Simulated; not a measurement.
# Na_C in C (Fd-3m), charge −1, part 2 of 2

How does the lattice of C (Fd-3m) respond to Na_C at charge −1, and which states lie at the filling edge? The model is a cell of 128 host atoms with 1 C taken out and 1 Na put in.

Plane-wave PAW DFT, PBEsol; relaxation and single points of a defect supercell at fixed charge in a uniform background.

So far: The structure; Relaxing the atoms, PBEsol.

**3. Levels and charges at this geometry**

Level of this step: plane-wave PAW DFT, PBEsol; single point of a charged defect supercell on the structure relaxed with PBEsol; PAW set soft_1.

The relaxed structure is kept and the sampling changed to a 2×2×2 shifted mesh. This run also reports how far each state near the gap is spread.

The sampling is now a 2×2×2 shifted mesh.

Input file qm1.point/input.yaml:

```yaml
crystal:
  checkpoint: "../qm1.relax.run"
  host: checkpoint
total_charge: -1
basis:
  ecutwfc: 420
  xc_grid: 2
hamiltonian:
  xc: pbesol
  pseudopotentials: { kind: paw, paw: { folder: soft_1 }, xc_functional: pbe }
kpoints:
  mp_grid: { grid: [2, 2, 2], shift: [0.5, 0.5, 0.5] }
scf:
  occupations: { method: fermi_dirac, width: 0.01 }
  max_iter: 100
output:
  forces: true
  eigenvalues: true
  charged_corrections:
    epsilon: 5.87
    static_epsilon: 5.87
    defect_position: [0.5, 0.5, 0.5]
  eigenstates: { localisation: true }
  populations: true
  band_densities: [{ bands: [v1, v1] }, { bands: [c1, c1] }]
  write_density: true
  write_potential: true
  volumetric_format: npy
checkpoint:
  read: "../qm1.relax.run"
  write: "../qm1.point.run"
  compress: false
  write_wavefunctions: false
  write_every: 100000
```

Command:

```sh
$ dft run input.yaml --threads 4 --pin off --max-ram 15073MiB --backend cpu --events-out ev --progress --plain --runs-dir out
```

Numbers of over 12 decimals in the logs are rounded to 6 here.

The program printed:

```text
[...]
crystal.checkpoint: the structure is that of <dir>, a `relax` run, at its step 9: its result, under pbesol at a charge of -1 e; 128 atoms read, 0 with a starting moment; crystal.structure_sha256 for this input is
[...]
Crystal: 128 atoms, lattice volume = 718.100 Å³
Basis set: ecut = 420 eV, 14163 PW (Γ), exchange–correlation on 144×144×144 points (8 copies of the dense FFT grid, shifted against one another)
Bands: 387, of which v1, the nominal top of the filled ones, is band 259 counted from 1 (258 counted from 0)
Symmetry: 1 space group operations
[...]
k-points: 4 of 8 (time reversal used)
[...]
Stability of the state it starts from, as read at its close in the unpolarized treatment: not read negative (Ritz values of 1 − χ₀K, real part plus size of imaginary part, from 1.1 to 1.2, by its mixing steps under no symmetry)
[...]
iter 1 solved again at ethr=4.07e-4 eV; its pass at ethr=3.10e-3 eV (dr2=2.11e0 eV) is discarded
[...]
SCF iter  14: F=-32773.566197 eV  HF=-32773.566197 eV  |F-HF|=7.00e-8  |Δ(HF+E_count)|=   2.18e-9  Δρ=2.02e-6  dr2=7.58e-8  ethr=1.93e-11  ⟨swp⟩=6.0  Hψ=7343  notcnv=0
SCF 1 converged in 14 iterations: F = -32773.566197 eV  dr2 = 7.58e-8
[...]
SCF converged after 14 iterations
Free energy (F): -32773.566197 eV
[...]
Internal energy: -32773.543108 eV  (E = F + TS)
E sigma→0 (E₀):  -32773.554652 eV
Entropy (-TS):   -0.023089 eV (-0.180 meV/atom)
Fermi energy:    15.667091 eV
[...]
--- Forces (eV/Å), atoms counted from 1 ---
  atom   1  C      0.03699064     0.03491604     0.03399549
  atom   2  C     -0.01851398    -0.04002170    -0.04134608
  [... 51 atoms left out ...]
  atom  54  C     -0.16578410     0.19828313     0.15087552
  [... 22 atoms left out ...]
  atom  77  C     -0.04187837     0.09302452    -0.04615642
  atom  78  C      0.15004353    -0.08946258    -0.01729798
  [... 4 atoms left out ...]
  atom  83  C      0.04249222     0.05787366     0.05281096
  atom  84  C      0.03706736    -0.14437567    -0.13472058
  atom  85  Na     0.03786871     0.15053886     0.14261653
  atom  86  C      0.08340479    -0.02140072    -0.15447306
  atom  87  C     -0.02319498    -0.02732904    -0.12299653
  [... 5 atoms left out ...]
  atom  93  C      0.10336243    -0.07393765     0.07113791
  [... 21 atoms left out ...]
  atom 115  C     -0.09175512    -0.08473763     0.09350108
  [... 13 atoms left out ...]
  max |Σ_I F_I| component: 2.16e-4 eV/Å
--- Charged-cell corrections in eV (Makov–Payne, q = -1.000 e, ε = 5.870) ---
[...]
E_corr1          = +0.395605  (monopole, q²α_M/2εL)
[...]
--- Band table (eV) ---
[...]
[... further k-points left out ...]
--- Löwdin populations: 128 sites ---
  site symbol       q [e]
     0      C      3.9923
     1      C      3.9928
  [... 51 atoms left out ...]
    53      C      4.2478
  [... 22 atoms left out ...]
    76      C      3.9936
    77      C      4.2690
  [... 4 atoms left out ...]
    82      C      3.9928
    83      C      4.2815
    84     Na      8.2123
    85      C      4.3135
    86      C      3.9868
  [... 5 atoms left out ...]
    92      C      3.9846
  [... 21 atoms left out ...]
   114      C      3.9837
  [... 13 atoms left out ...]
  spilling = 0.003359 (of n_electrons = 518.000000)
--- Band densities, each state counted as filled ---
  window                                       electrons  max residual (eV)  cut levels
  bands: [v1, v1]                               2.000000             2.6e-9           0
  bands: [c1, c1]                               2.000000             1.2e-8           0
```

Wall time 2.4 min (4 threads of Arm Neoverse V2, shared host); peak memory 4.9 GiB; 8.8 min of CPU time.

The column dr2 measures how far the density is from self-consistency, as an energy; F and HF (Harris–Foulkes) agree once it is small.

Under PBEsol at a 2×2×2 shifted mesh the largest force component on this structure is 0.26 eV/Å, so it isn't at rest in these settings.

From eigenstates.tsv, first k-point; energies on the run's zero. The participation number counts the atoms that a state is spread over, of 128; bands count from 0.

```
spin  band  energy (eV)  occupation  participation  largest share on  share
both   254       13.118        2.00          118.7               C54   0.01
both   255       13.122        2.00          118.3               C78   0.01
both   256       13.638        2.00           14.5               C84   0.13
both   257       15.468        2.00            6.0               C86   0.39
both   258       15.658        1.41            7.3               C84   0.28
both   259       15.676        0.57            8.1               C54   0.31
both   260       18.028        0.00          110.5               C53   0.02
both   261       18.050        0.00          113.5               C96   0.01
both   262       18.102        0.00          114.3               C43   0.02
both   263       18.112        0.00          116.9                C3   0.01
both   264       18.115        0.00          117.8                C9   0.01
```

Valence electrons by atom (Löwdin), nearest atoms first, with the excess over far atoms of the same element, which can also hold differences between inequivalent host sites (the log counts sites from 0):

```
atom  distance from the centre (Å)  electrons  excess
Na85                          0.11      8.212       -
 C86                          1.83      4.314   0.321
 C84                          1.87      4.282   0.289
 C78                          1.90      4.269   0.276
 C54                          1.95      4.248   0.255
 C83                          2.53      3.993   0.000
 C93                          2.53      3.985  -0.008
 C87                          2.53      3.987  -0.006
```

Electrostatic potential energy in the ac plane at fractional y = 0.500, through the centre, with atoms of C and Na within 0.45 Å of it. With pseudopotentials it is smooth inside the atoms' cores, unlike the true potential.

Ten even steps from '0' (-49 eV) to '9' (14 eV), each cell a mean:
```
1279984127998412799841279984
7689999768999976899997689999
8779999877999987799998779999
8657988865798886468888657888
5766853576686357668635766753
0488850048886103888510488850
1379984137998412799841279984
7689998778999976899997689999
8789999889999998789999779999
8657988778998899778888646888
5766853578983258988634766763
0488850058982005999610488851
1379984138997203899851279984
6689998778999866999997689998
8779999877999999999999779999
8656988865799999899998657998
5766863576686458778645766863
0488850048885104778510488850
1279984127998412799841279984
6689998768999866899986689999
8779999877999987799999779999
8656988865698886579888656888
5766863576686357568635766763
0488850048885104888500488850
```
Columns run along a (10.1 Å; values clipped at the 3rd and 97th percentile), rows up along c (10.1 Å). Atoms in or near the plane, at fractional coordinates: C at (0.00, 0.00), C at (0.00, 0.25), C at (0.00, 0.50), C at (0.00, 0.75), C at (0.25, 0.00), C at (0.25, 0.25), C at (0.24, 0.50), C at (0.25, 0.75), C at (0.50, 0.00), C at (0.50, 0.25), Na at (0.49, 0.50), C at (0.50, 0.75), C at (0.75, 0.00), C at (0.75, 0.25) and more.

Valence density in the ac plane at fractional y = 0.500, through the centre, with atoms of C and Na within 0.45 Å of it. It is the smooth field of the valence electrons, not physical close to the nuclei.

Values in units of 1e0 e/Å³, 13 rows by 16 columns, each cell a mean:
```
1.5 0.8 0.3 0.7 1.5 0.8 0.3 0.8 1.5 0.8 0.3 0.8 1.5 0.8 0.3 0.8
0.9 1.0 0.5 0.4 0.9 1.0 0.4 0.4 0.9 1.1 0.5 0.4 0.9 1.0 0.5 0.4
1.4 1.1 1.1 1.4 1.4 1.1 1.1 1.3 1.4 1.1 1.1 1.4 1.4 1.1 1.1 1.4
1.6 0.8 0.4 1.1 1.6 0.7 0.4 1.0 1.6 0.9 0.4 1.0 1.6 0.8 0.4 1.0
1.0 0.9 0.3 0.5 1.0 0.6 0.2 0.2 0.8 1.0 0.4 0.3 1.0 0.9 0.3 0.3
1.3 1.2 1.1 1.2 1.2 0.7 0.6 3.7 1.4 0.8 1.0 1.2 1.2 1.2 1.1 1.1
1.7 0.9 0.7 1.3 1.6 0.7 0.5 9.2 9.8 0.5 0.5 1.2 1.6 0.9 0.6 1.3
1.1 0.8 0.3 0.4 1.1 0.8 0.2 0.4 1.3 0.4 0.2 0.3 1.1 0.8 0.3 0.4
1.0 1.2 0.9 0.8 1.0 1.1 0.8 0.7 0.7 0.8 0.7 0.7 1.0 1.1 0.9 0.8
1.6 1.0 0.8 1.5 1.6 0.9 0.8 1.4 1.6 1.1 0.9 1.5 1.6 1.0 0.8 1.5
1.3 0.8 0.2 0.5 1.3 0.8 0.2 0.6 1.4 0.9 0.3 0.6 1.3 0.9 0.2 0.5
0.9 1.1 0.6 0.5 0.9 1.1 0.6 0.5 0.9 1.1 0.6 0.5 0.9 1.1 0.7 0.5
1.5 1.0 1.0 1.5 1.5 1.0 1.0 1.5 1.6 1.1 1.0 1.5 1.5 1.1 1.1 1.6
```
Columns run along a (10.1 Å), rows up along c (10.1 Å). Atoms in or near the plane, at fractional coordinates: C at (0.00, 0.00), C at (0.00, 0.25), C at (0.00, 0.50), C at (0.00, 0.75), C at (0.25, 0.00), C at (0.25, 0.25), C at (0.24, 0.50), C at (0.25, 0.75), C at (0.50, 0.00), C at (0.50, 0.25), Na at (0.49, 0.50), C at (0.50, 0.75), C at (0.75, 0.00), C at (0.75, 0.25) and more.

From the caveats of place-levels on the PBEsol run of this state at a 2×2×2 shifted mesh, each cut to its opening words:

- charge −1: it parts from the run at its places by a charge that spreads by about 1.5 Å along one vector (1.4 Å or more is wide), by its potential at epsilon 5.87, taken [...]
- charge −1: its alignment with the host at atomic sites is doubtful: the mean over the far sites moves by +0.0604 eV from their farther parts to their nearer, more than [...]

**4. Results**

* charge: −1
* total moment: none, the run has no spin polarisation
* energy over the lowest state of this charge, uncorrected: 0.28 eV
* energy gained in the first finished relaxation of this state as set up: 17.89 eV, from the randomly displaced start
* largest displacement from the ideal sites: 0.41 Å
* neighbours of Na85: C 1.86, C 1.88, C 1.90, C 1.93, C 2.45, C 2.47, C 2.48, C 2.49, C 2.51 Å
* correction by place-levels, image charge and alignment (PBEsol): 0.32 eV
* move of Na85 off its site: 0.11 Å
* states at the filling edge: filled in part

In words: At charge −1 the cell relaxes by 17.89 eV from its start (a figure that depends in part on that start) in its first finished relaxation; after the last one (PBEsol) atoms stand up to 0.41 Å from the ideal sites. place-levels (PBEsol) holds charge −1 at 2 μB (lowest) and 0 μB (0.28 eV over the lowest), and puts (0/−1) at 2.30 eV and (−1/−2) at 3.53 eV above the valence top, with a gap of 4.02 eV. Another run of this charge, with another spin or start, lies 0.28 eV lower under PBEsol at a 2×2×2 shifted mesh, so this is not the ground state. The energy fell by 17.885 eV from the randomly displaced start; against the sites as typed, C54 ends farthest off, by 0.41 Å, once the mean shift is taken out. Under PBEsol at a 2×2×2 shifted mesh, some levels at the filling edge are filled in part, under a smearing of 0.01 eV. Keep in mind: PBEsol makes the gap too small and tends to spread out bound carriers; force components of up to 0.26 eV/Å remain in a run at the final settings.

[Logs are printed without paths, hosts, clocks, repeated set-up lines and the standing remarks that a program may print on its own settings, such as how far it seeks lower states.]

[Hosts, paths, dates, database ids (printed as entryN), source tags and the programs' standing remarks are cut or masked in the printed files.]

[A defect's name tells the site on which it was built; relaxed atoms can leave that site.]

[For some hosts the program warned that the k-mesh of the response run may be too coarse for force constants and the static dielectric constant; such warnings are not shown here.]
